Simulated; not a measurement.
# V_Li (+1) in a 81-atom cell of Li2O (Fm-3m)

One charge state (+1) of a vacancy in Li2O (Fm-3m), run in a cell of 81 host atoms with 1 Li taken out.

Method: plane-wave PAW DFT, PBEsol; relaxation and single points of a defect supercell at fixed charge in a uniform background.

### Step 1. Starting point

The cell holds 80 atoms: 53 Li and 27 O. Its edges and angles: a = 9.712 Å, b = 9.712 Å, c = 9.712 Å, α = 60.0°, β = 60.0°, γ = 60.0°. It derives from Li2O (space group Fm-3m). Nearest the centre at fractional (0.250, 0.583, 0.583): O26 at 1.98 Å, O44 at 1.98 Å, O50 at 1.98 Å, O53 at 1.98 Å, Li40 at 2.29 Å, Li16 at 2.29 Å, Li22 at 2.29 Å, Li25 at 2.29 Å. The cell carries charge +1.

Known beforehand: the electronic dielectric constant, 2.94, and the static one, 7.44, from a response run on this crystal (DFPT, PBEsol) at that run's own cell.

The cell's shortest repeat is 9.7 Å.

The run is spin-polarised, with the moment locked to 2 μB.

### Step 2. Relaxing the atoms, PBEsol

Random displacements of about 0.05 Å break the site symmetry at the start, so that the relaxation can reach a distorted minimum if there is one. Forces are taken at one point at (¼, ¼, ¼). The cell holds 1 electron fewer than the neutral one, with a uniform background that keeps it neutral on the whole. The moment is locked at 2 μB to get this spin state; other moments, where tried, are runs of their own.

qp1_M2.relax/input.yaml reads:

```yaml
crystal:
  lattice:
    - [0.0, 6.86718926, 6.86718926]
    - [6.86718926, 0.0, 6.86718926]
    - [6.86718926, 6.86718926, 0.0]
  atoms:
    - { symbol: Li, position: [0.25, 0.25, 0.25] }
    - { symbol: Li, position: [0.08333333, 0.08333333, 0.08333333] }
    - { symbol: O, position: [0.0, 0.0, 0.0] }
    - { symbol: Li, position: [0.25, 0.25, 0.58333333] }
    - { symbol: Li, position: [0.08333333, 0.08333333, 0.41666667] }
    - { symbol: O, position: [0.0, 0.0, 0.33333333] }
    - { symbol: Li, position: [0.25, 0.25, 0.91666667] }
    - { symbol: Li, position: [0.08333333, 0.08333333, 0.75] }
    - { symbol: O, position: [0.0, 0.0, 0.66666667] }
    - { symbol: Li, position: [0.25, 0.58333333, 0.25] }
    - { symbol: Li, position: [0.08333333, 0.41666667, 0.08333333] }
    - { symbol: O, position: [0.0, 0.33333333, 0.0] }
    - { symbol: Li, position: [0.08333333, 0.41666667, 0.41666667] }
    - { symbol: O, position: [0.0, 0.33333333, 0.33333333] }
    - { symbol: Li, position: [0.25, 0.58333333, 0.91666667] }
    - { symbol: Li, position: [0.08333333, 0.41666667, 0.75] }
    - { symbol: O, position: [0.0, 0.33333333, 0.66666667] }
    - { symbol: Li, position: [0.25, 0.91666667, 0.25] }
    - { symbol: Li, position: [0.08333333, 0.75, 0.08333333] }
    - { symbol: O, position: [0.0, 0.66666667, 0.0] }
    - { symbol: Li, position: [0.25, 0.91666667, 0.58333333] }
    - { symbol: Li, position: [0.08333333, 0.75, 0.41666667] }
    - { symbol: O, position: [0.0, 0.66666667, 0.33333333] }
    - { symbol: Li, position: [0.25, 0.91666667, 0.91666667] }
    - { symbol: Li, position: [0.08333333, 0.75, 0.75] }
    - { symbol: O, position: [0.0, 0.66666667, 0.66666667] }
    - { symbol: Li, position: [0.58333333, 0.25, 0.25] }
    - { symbol: Li, position: [0.41666667, 0.08333333, 0.08333333] }
    - { symbol: O, position: [0.33333333, 0.0, 0.0] }
    - { symbol: Li, position: [0.58333333, 0.25, 0.58333333] }
    - { symbol: Li, position: [0.41666667, 0.08333333, 0.41666667] }
    - { symbol: O, position: [0.33333333, 0.0, 0.33333333] }
    - { symbol: Li, position: [0.58333333, 0.25, 0.91666667] }
    - { symbol: Li, position: [0.41666667, 0.08333333, 0.75] }
    - { symbol: O, position: [0.33333333, 0.0, 0.66666667] }
    - { symbol: Li, position: [0.58333333, 0.58333333, 0.25] }
    - { symbol: Li, position: [0.41666667, 0.41666667, 0.08333333] }
    - { symbol: O, position: [0.33333333, 0.33333333, 0.0] }
    - { symbol: Li, position: [0.58333333, 0.58333333, 0.58333333] }
    - { symbol: Li, position: [0.41666667, 0.41666667, 0.41666667] }
    - { symbol: O, position: [0.33333333, 0.33333333, 0.33333333] }
    - { symbol: Li, position: [0.58333333, 0.58333333, 0.91666667] }
    - { symbol: Li, position: [0.41666667, 0.41666667, 0.75] }
    - { symbol: O, position: [0.33333333, 0.33333333, 0.66666667] }
    - { symbol: Li, position: [0.58333333, 0.91666667, 0.25] }
    - { symbol: Li, position: [0.41666667, 0.75, 0.08333333] }
    - { symbol: O, position: [0.33333333, 0.66666667, 0.0] }
    - { symbol: Li, position: [0.58333333, 0.91666667, 0.58333333] }
    - { symbol: Li, position: [0.41666667, 0.75, 0.41666667] }
    - { symbol: O, position: [0.33333333, 0.66666667, 0.33333333] }
    - { symbol: Li, position: [0.58333333, 0.91666667, 0.91666667] }
    - { symbol: Li, position: [0.41666667, 0.75, 0.75] }
    - { symbol: O, position: [0.33333333, 0.66666667, 0.66666667] }
    - { symbol: Li, position: [0.91666667, 0.25, 0.25] }
    - { symbol: Li, position: [0.75, 0.08333333, 0.08333333] }
    - { symbol: O, position: [0.66666667, 0.0, 0.0] }
    - { symbol: Li, position: [0.91666667, 0.25, 0.58333333] }
    - { symbol: Li, position: [0.75, 0.08333333, 0.41666667] }
    - { symbol: O, position: [0.66666667, 0.0, 0.33333333] }
    - { symbol: Li, position: [0.91666667, 0.25, 0.91666667] }
    - { symbol: Li, position: [0.75, 0.08333333, 0.75] }
    - { symbol: O, position: [0.66666667, 0.0, 0.66666667] }
    - { symbol: Li, position: [0.91666667, 0.58333333, 0.25] }
    - { symbol: Li, position: [0.75, 0.41666667, 0.08333333] }
    - { symbol: O, position: [0.66666667, 0.33333333, 0.0] }
    - { symbol: Li, position: [0.91666667, 0.58333333, 0.58333333] }
    - { symbol: Li, position: [0.75, 0.41666667, 0.41666667] }
    - { symbol: O, position: [0.66666667, 0.33333333, 0.33333333] }
    - { symbol: Li, position: [0.91666667, 0.58333333, 0.91666667] }
    - { symbol: Li, position: [0.75, 0.41666667, 0.75] }
    - { symbol: O, position: [0.66666667, 0.33333333, 0.66666667] }
    - { symbol: Li, position: [0.91666667, 0.91666667, 0.25] }
    - { symbol: Li, position: [0.75, 0.75, 0.08333333] }
    - { symbol: O, position: [0.66666667, 0.66666667, 0.0] }
    - { symbol: Li, position: [0.91666667, 0.91666667, 0.58333333] }
    - { symbol: Li, position: [0.75, 0.75, 0.41666667] }
    - { symbol: O, position: [0.66666667, 0.66666667, 0.33333333] }
    - { symbol: Li, position: [0.91666667, 0.91666667, 0.91666667] }
    - { symbol: Li, position: [0.75, 0.75, 0.75] }
    - { symbol: O, position: [0.66666667, 0.66666667, 0.66666667] }
  host:
    repeats: [3, 3, 3]
    atoms:
      - { symbol: Li, position: [0.75, 0.75, 0.75] }
      - { symbol: Li, position: [0.25, 0.25, 0.25] }
      - { symbol: O, position: [0.0, 0.0, 0.0] }
total_charge: 1
basis:
  ecutwfc: 420
  xc_grid: 2
hamiltonian:
  xc: pbesol
  pseudopotentials: { kind: paw, paw: { folder: soft_1 }, xc_functional: pbe }
kpoints:
  mp_grid: { grid: [1, 1, 1], shift: [0.25, 0.25, 0.25] }
magnetization:
  spin_polarized: true
  initial_magnetization: 2
  spin_locking: { lock_magnetization: hard }
scf:
  occupations: { method: fixed }
  max_iter: 100
output:
  forces: true
  charged_corrections:
    epsilon: 2.94
    static_epsilon: 7.44
    defect_position: [0.25, 0.583333, 0.583333]
relax:
  f_tol: 0.02
  max_steps: 80
  random_displacement: { amplitude: 0.05, seed: 1685 }
checkpoint:
  write: "../qp1_M2.relax.run"
  compress: false
  write_wavefunctions: true
  write_every: 100000
```

Started as:

```
$ dft run input.yaml --threads 4 --pin off --max-ram 7536MiB --backend cpu --events-out ev --progress --plain --runs-dir out
```

Numbers of over 12 decimals in the logs are rounded to 6 here.

The log of the run:

```text
[... repeated set-up lines and file paths are left out, and long positions are rounded to six places ...]
Engine: dft, x86_64-unknown-linux-gnu
Pseudopotentials: kind: paw
Pseudopotential: Li, paw, valence charge 3, recommended cutoff 420 eV (normal), soft_1/Li.paw
Pseudopotential: O, paw, valence charge 6, recommended cutoff 420 eV (normal), soft_1/O.paw
Functional definition: PBEsol
  exchange = pbesol_x
  correlation = pbesol_c
Crystal: 80 atoms, lattice volume = 647.690 Å³
Basis set: ecut = 420 eV, 12627 PW (Γ), exchange–correlation on 144×144×144 points (8 copies of the dense FFT grid, shifted against one another)
Bands: 241, of which v1, the nominal top of the filled ones, is band 160 counted from 1 (159 counted from 0)
Symmetry: 1 space group operations
k-points: 1
Non-local potential: Li, projectors of the file, l = 0: 3, l = 1: 2, l = 2: 1
Non-local potential: O, projectors of the file, l = 0: 2, l = 1: 2, l = 2: 1
PAW form: soft (Blöchl's): semilocal exchange-correlation on the pseudo side does not see the compensation charge
PAW frozen core: O, regenerated for the run's functional, and the local potential with it (the file was generated under x = pbe(κ = 0.804, μ = 0.219515), c = pbe(β = 0.066725))
PAW one-centre angular grid: Li, 110 points (default); XC on 64 Gauss nodes
PAW one-centre angular grid: O, 110 points (default); XC on 64 Gauss nodes
Initial density: superposition of atomic densities (chi_scale 0.1, normalization cell, long waves kept (reshape's long-wave potential 0.16 eV rms))
Starting moments: Σ|m| = 2 μB on 80 of 80 sites
Initial wavefunctions: pseudopotential atomic-orbital guess
Functional: x = pbesol(κ = 0.804, μ = 0.123457), c = pbesol(β = 0.046)
SCF iter   1: F=—  HF=-25981.935262 eV  |F-HF|=—  |Δ(HF+E_count)|=         —  Δρ=3.91e-2 (↑2.31e-2 ↓3.91e-2)  dr2=2.14e1  dr2_m=1.15e0  M=2.000 μB ∫|m|=2.044 μB  β_m=0.30  ethr=3.10e-3  ⟨swp⟩=4.0  Hψ=1478  notcnv=0  defer=148
preconditioner: auto → Resta (q_TF=auto, 2.426 Å⁻¹)  ε∞=2.9  [insulator: Δε(μ)=0.144 eV  Ē_g=15.458 eV  n_scr=168 (ndim 8)  ℏωp=21.3 eV  f_vac=0.000  ε∞_Penn≈2.9]
spin=Collinear: Resta preconditioning applied to the charge; magnetization (m = ρ↑ − ρ↓) channel mixes plain (no charge-response kernel on spin).
SCF iter   2: F=—  HF=-25980.913987 eV  |F-HF|=—  |Δ(HF+E_count)|=    1.02e0  Δρ=3.26e-2 (↑1.87e-2 ↓3.26e-2)  dr2=1.50e1  dr2_m=9.06e-1  M=2.000 μB ∫|m|=2.049 μB  β_m=0.38  ethr=3.10e-3  ⟨swp⟩=2.0  Hψ=518  notcnv=0  defer=156
SCF iter   3: F=—  HF=-25981.936711 eV  |F-HF|=—  |Δ(HF+E_count)|=    1.02e0  Δρ=2.80e-2 (↑1.47e-2 ↓2.80e-2)  dr2=1.12e1  dr2_m=6.53e-1  M=2.000 μB ∫|m|=2.095 μB  β_m=0.38  ethr=3.10e-3  ⟨swp⟩=2.0  Hψ=718  notcnv=0  defer=156
SCF iter   4: F=—  HF=-25982.166819 eV  |F-HF|=—  |Δ(HF+E_count)|=   2.30e-1  Δρ=2.08e-2 (↑6.37e-3 ↓2.08e-2)  dr2=5.79e0  dr2_m=4.23e-1  M=2.000 μB ∫|m|=2.186 μB  β_m=0.36  ethr=3.10e-3  ⟨swp⟩=2.0  Hψ=550  notcnv=0  defer=156
SCF iter   5: F=—  HF=-25981.651948 eV  |F-HF|=—  |Δ(HF+E_count)|=   5.15e-1  Δρ=1.38e-2 (↑3.64e-3 ↓1.38e-2)  dr2=2.41e0  dr2_m=2.68e-1  M=2.000 μB ∫|m|=2.203 μB  β_m=0.62  ethr=1.81e-3  ⟨swp⟩=1.5  Hψ=580  notcnv=0  defer=155
SCF iter   6: F=—  HF=-25982.479310 eV  |F-HF|=—  |Δ(HF+E_count)|=   8.27e-1  Δρ=2.60e-2 (↑6.10e-3 ↓2.60e-2)  dr2=8.09e0  dr2_m=7.18e-1  M=2.000 μB ∫|m|=2.296 μB  β_m=0.46  ethr=7.52e-4  ⟨swp⟩=3.0  Hψ=507  notcnv=0  defer=156  recentre
SCF iter   7: F=—  HF=-25981.697105 eV  |F-HF|=—  |Δ(HF+E_count)|=   7.82e-1  Δρ=1.55e-2 (↑2.32e-3 ↓1.55e-2)  dr2=2.90e0  dr2_m=3.05e-1  M=2.000 μB ∫|m|=2.213 μB  β_m=0.31  ethr=7.52e-4  ⟨swp⟩=2.0  Hψ=672  notcnv=0  defer=156
SCF iter   8: F=—  HF=-25981.562752 eV  |F-HF|=—  |Δ(HF+E_count)|=   1.34e-1  Δρ=7.47e-3 (↑1.06e-3 ↓7.47e-3)  dr2=6.13e-1  dr2_m=8.43e-2  M=2.000 μB ∫|m|=2.206 μB  β_m=0.44  ethr=7.52e-4  ⟨swp⟩=1.5  Hψ=416  notcnv=0  defer=152
SCF iter   9: F=—  HF=-25981.524249 eV  |F-HF|=—  |Δ(HF+E_count)|=   3.85e-2  Δρ=2.95e-3 (↑1.15e-3 ↓2.95e-3)  dr2=6.49e-2  dr2_m=1.33e-2  M=2.000 μB ∫|m|=2.211 μB  β_m=0.48  ethr=1.92e-4  ⟨swp⟩=2.0  Hψ=387  notcnv=0  defer=158
SCF iter  10: F=—  HF=-25981.529108 eV  |F-HF|=—  |Δ(HF+E_count)|=   4.86e-3  Δρ=3.14e-3 (↑6.54e-4 ↓3.14e-3)  dr2=7.53e-2  dr2_m=1.32e-2  M=2.000 μB ∫|m|=2.223 μB  β_m=0.49  ethr=2.03e-5  ⟨swp⟩=2.0  Hψ=540  notcnv=0  defer=158
SCF iter  11: F=—  HF=-25981.528648 eV  |F-HF|=—  |Δ(HF+E_count)|=   4.60e-4  Δρ=1.90e-3 (↑3.61e-4 ↓1.90e-3)  dr2=3.29e-2  dr2_m=4.90e-3  M=2.000 μB ∫|m|=2.224 μB  β_m=0.41  ethr=2.03e-5  ⟨swp⟩=2.0  Hψ=416  notcnv=0  defer=158
SCF iter  12: F=—  HF=-25981.528880 eV  |F-HF|=—  |Δ(HF+E_count)|=   2.32e-4  Δρ=1.28e-3 (↑2.52e-4 ↓1.28e-3)  dr2=1.18e-2  dr2_m=2.37e-3  M=2.000 μB ∫|m|=2.228 μB  β_m=0.34  ethr=1.03e-5  ⟨swp⟩=1.5  Hψ=415  notcnv=0  defer=153
SCF iter  13: F=—  HF=-25981.528845 eV  |F-HF|=—  |Δ(HF+E_count)|=   3.51e-5  Δρ=9.57e-4 (↑2.22e-4 ↓9.57e-4)  dr2=7.05e-3  dr2_m=1.35e-3  M=2.000 μB ∫|m|=2.229 μB  β_m=0.37  ethr=3.69e-6  ⟨swp⟩=1.0  Hψ=330  notcnv=0  defer=152
SCF iter  14: F=—  HF=-25981.529453 eV  |F-HF|=—  |Δ(HF+E_count)|=   6.08e-4  Δρ=6.89e-4 (↑9.01e-5 ↓6.89e-4)  dr2=3.39e-3  dr2_m=7.39e-4  M=2.000 μB ∫|m|=2.231 μB  β_m=0.39  ethr=2.20e-6  ⟨swp⟩=1.5  Hψ=486  notcnv=0  defer=152
[...]
SCF 1 converged in 22 iterations: F = -25981.529405 eV  dr2 = 5.33e-7
  greatest PAW one-centre occupation: 1.000 electrons in one spin orbital (limit 2), on the Li atom at site 74 (counted from 0), in its partial waves of l = 0
relax step   1: F+E_penalty+E_count = -25981.52940533 eV  Δ(F+E_penalty+E_count) = +0.000e0 eV  max|allowed force component| = 8.434e-1 eV/Å  Δτ_max = 0.0000 Å  (22 SCF iters, dr2 threshold 1.00e-5 eV, accepted)
[...]
relax step   2: F+E_penalty+E_count = -25982.24351812 eV  Δ(F+E_penalty+E_count) = -7.141e-1 eV  max|allowed force component| = 5.866e-1 eV/Å  Δτ_max = 0.0975 Å  (12 SCF iters, dr2 threshold 4.45e-5 eV, accepted)
relax step   3: F+E_penalty+E_count = -25982.79382407 eV  Δ(F+E_penalty+E_count) = -5.503e-1 eV  max|allowed force component| = 1.010e-1 eV/Å  Δτ_max = 0.2000 Å  (13 SCF iters, dr2 threshold 2.15e-5 eV, accepted)
relax step   4: F+E_penalty+E_count = -25982.81015882 eV  Δ(F+E_penalty+E_count) = -1.633e-2 eV  max|allowed force component| = 2.302e-2 eV/Å  Δτ_max = 0.0243 Å  (12 SCF iters, dr2 threshold 6.38e-7 eV, accepted)
[...]
relax step   5: F+E_penalty+E_count = -25982.81059270 eV  Δ(F+E_penalty+E_count) = -4.339e-4 eV  max|allowed force component| = 9.680e-3 eV/Å  Δτ_max = 0.0057 Å  (13 SCF iters, accepted)
NSCF: frozen V_eff on 1 k-points
the band table was solved once a step of the walk had ended and its energy, with any forces and stress, was formed, with the checks that follow a solve (2342 applications of the Hamiltonian). They found nothing against the state; [...]
SCF converged after 13 iterations
Stability checked in part: among states of this total moment the steps that led to this state did not find it unstable. No probe was made; neither looks for a lower state of another moment (fixed_total_moment; see scf.lower_state_search)
Magnetization: 2.0000 μB (161.0000 up, 159.0000 down)
Absolute magnetization: 2.2524 μB (∫|ρ↑−ρ↓|, with the PAW one-centre terms)
Spin contamination: 0.0020 ħ² per cell (⟨S²⟩ above its minimum at these occupations)
Per-site moments (μB) at R_I (Å): [(-0.00013485, 0.810004), (-0.00039842, 0.816330), (0.048759, 0.807108), [... 77 left out ...]
Free energy (F): -25982.810593 eV
Harris-Foulkes:  -25982.810593 eV  (|F-HF|=1.22e-9)
Internal energy: -25982.810593 eV  (E = F + TS)
E sigma→0 (E₀):  -25982.810593 eV
Fermi energy:    2.675806 (↑ 2.675806, ↓ 2.630832) eV
--- Per-component energies (eV) ---
  E_band       = -4573.465721
  E_kinetic    = 5490.775181
  E_local      = -15516.710540  (includes V_loc(G=0)·N_el)
  E_nonlocal   = 407.322713
  E_hartree    = 5103.185955
  E_xc         = -2420.942690
  E_vxc        = -3116.176141  (∫ρ·V_xc dr)
  E_paw        = -5438.989336  (= ΣΔE_a)
  E_vpaw       = -2045.085388  (= ΣTr[D̂ρ^β])
  E_aug_tail   = 0.036483  (compensation charges beyond the density's cutoff)
  E_ewald      = -13608.441134
  E_core_change = 0.952774  (= ΣΔE_core)
  E_smearing   = -0.000000  (= −TS)
  E_closure    = 0.000000  (closes the sum)
  E_deformation_potential = 17.503003  (in the stress; not in F)
  Σ components = -25982.810593   (vs F -25982.810593, Δ=0.00e0)
--- Forces (eV/Å), atoms counted from 1 ---
  atom   1  Li     0.00514096     0.00658573     0.00373652
  atom   2  Li    -0.00740767    -0.00565817    -0.00415660
  [... 13 atoms left out ...]
  atom  16  Li    -0.00506731    -0.00292935    -0.00339726
  [... 5 atoms left out ...]
  atom  22  Li    -0.00427545    -0.00257846    -0.00184608
  [... 2 atoms left out ...]
  atom  25  Li    -0.00591211    -0.00466897    -0.00319444
  atom  26  O      0.00125071    -0.00054534     0.00001945
  [... 13 atoms left out ...]
  atom  40  Li    -0.00577826    -0.00360900    -0.00168627
  [... 2 atoms left out ...]
  atom  43  Li    -0.00614560    -0.00967948    -0.00391169
  atom  44  O      0.00191339     0.00222590     0.00178675
  [... 4 atoms left out ...]
  atom  49  Li    -0.00502469    -0.00434425    -0.00245011
  atom  50  O      0.00071169     0.00043965     0.00029471
  [... 2 atoms left out ...]
  atom  53  O     -0.00026898     0.00161625     0.00021876
  [... 27 atoms left out ...]
  max |Σ_I F_I| component: 3.80e-6 eV/Å
--- Charged-cell corrections in eV (Makov–Payne, q = +1.000 e, ε = 7.440) ---
  F (periodic)     = -25982.810593  (uncorrected; the corrections below are reported, never added to it)
  E_corr1          = +0.323047  (monopole, q²α_M/2εL)
  F Makov-Payne    = -25982.487545  (F + E_corr1; no measured alignment; for a localised charge, not one spread in a band: unchecked)
  no potential alignment in this run, which stands beside a crystal: run the host's input off dft write-host-input, and read the two finished runs by dft place-levels (neither reads a slab, a wire or a sheet, whose cell leaves a vacuum)
--- Band table (eV) ---
  k-point 0 ↑: bands = ["-39.3741", "-39.3332", "-39.3199", "-39.3196", [... 233 left out ...] "16.1020", "16.1029", "16.1114", "16.2205"]
  k-point 0 ↓: bands = ["-39.3758", "-39.3350", "-39.3216", "-39.3213", [... 233 left out ...] "16.1246", "16.1254", "16.1357", "16.2412"]
--- Relaxed structure (5 steps of the walk, 5 accepted, 0 SCFs on fresh bases) ---
  F+E_penalty+E_count = -25982.81059270 eV   max|allowed force component| = 9.680e-3 eV/Å
  atoms:
    - { symbol: Li, position: [0.248124, 0.250601, 0.251541] }
    - { symbol: Li, position: [0.082731, 0.083314, 0.084376] }
    [... 13 atoms left out ...]
    - { symbol: Li, position: [0.098705, 0.431040, 0.735498] }
    [... 5 atoms left out ...]
    - { symbol: Li, position: [0.098622, 0.734523, 0.431997] }
    [... 2 atoms left out ...]
    - { symbol: Li, position: [0.100279, 0.733005, 0.734113] }
    - { symbol: O, position: [-0.014835, 0.671270, 0.672294] }
    [... 13 atoms left out ...]
    - { symbol: Li, position: [0.402039, 0.431077, 0.432148] }
    [... 2 atoms left out ...]
    - { symbol: Li, position: [0.400826, 0.432475, 0.734238] }
    - { symbol: O, position: [0.338953, 0.317455, 0.672305] }
    [... 4 atoms left out ...]
    - { symbol: Li, position: [0.400588, 0.732925, 0.433769] }
    - { symbol: O, position: [0.338938, 0.671280, 0.318491] }
    [... 2 atoms left out ...]
    - { symbol: O, position: [0.339118, 0.671438, 0.672501] }
    [... 27 atoms left out ...]
```

It took 73 s on 4 threads of Intel Xeon 6975P-C (Granite Rapids), shared host; peak memory 2.1 GiB; 4.6 min of CPU time.

Step by step:

| step | energy less that of the first step (eV) | largest force component (eV/Å) |
| --- | --- | --- |
| 1 | 0.0000 | 0.8434 |
| 2 | -0.7141 | 0.5866 |
| 3 | -1.2644 | 0.1010 |
| 4 | -1.2808 | 0.0230 |
| 5 | -1.2812 | 0.0097 |

The atoms that moved most (Å, from the sites as typed, ahead of the random displacement, the mean shift of all atoms taken out):

| atom | dx | dy | dz | length |
| --- | --- | --- | --- | --- |
| Li49 | 0.000 | 0.000 | -0.228 | 0.228 |
| Li25 | -0.226 | 0.000 | -0.001 | 0.226 |
| Li43 | 0.000 | -0.225 | -0.001 | 0.225 |
| Li40 | 0.205 | -0.002 | -0.002 | 0.205 |
| Li16 | -0.001 | -0.002 | 0.204 | 0.204 |
| Li22 | -0.002 | 0.203 | -0.002 | 0.203 |
| O53 | 0.072 | 0.072 | 0.072 | 0.125 |
| O44 | -0.071 | 0.070 | -0.071 | 0.122 |

The largest force component ends at 0.0097 eV/Å, within the tolerance of 0.02 eV/Å. The energy fell by 1.28 eV, counted from the randomly displaced start.

Neighbours of the ideal centre at the end:

| atom | distance (Å) |
| --- | --- |
| Li49 | 2.061 |
| Li25 | 2.063 |
| Li43 | 2.072 |
| Li22 | 2.079 |
| Li40 | 2.084 |
| Li16 | 2.085 |
| O26 | 2.100 |
| O50 | 2.100 |
| O44 | 2.108 |
| O53 | 2.112 |

(Part 1 of 2 ends here.)

[Logs are printed without paths, hosts, clocks, repeated set-up lines and the standing remarks that a program may print on its own settings, such as how far it seeks lower states.]

[Hosts, paths, dates, database ids (printed as entryN), source tags and the programs' standing remarks are cut or masked in the printed files.]

[A defect's name tells the site on which it was built; relaxed atoms can leave that site.]

[For some hosts the program warned that the k-mesh of the response run may be too coarse for force constants and the static dielectric constant; such warnings are not shown here.]
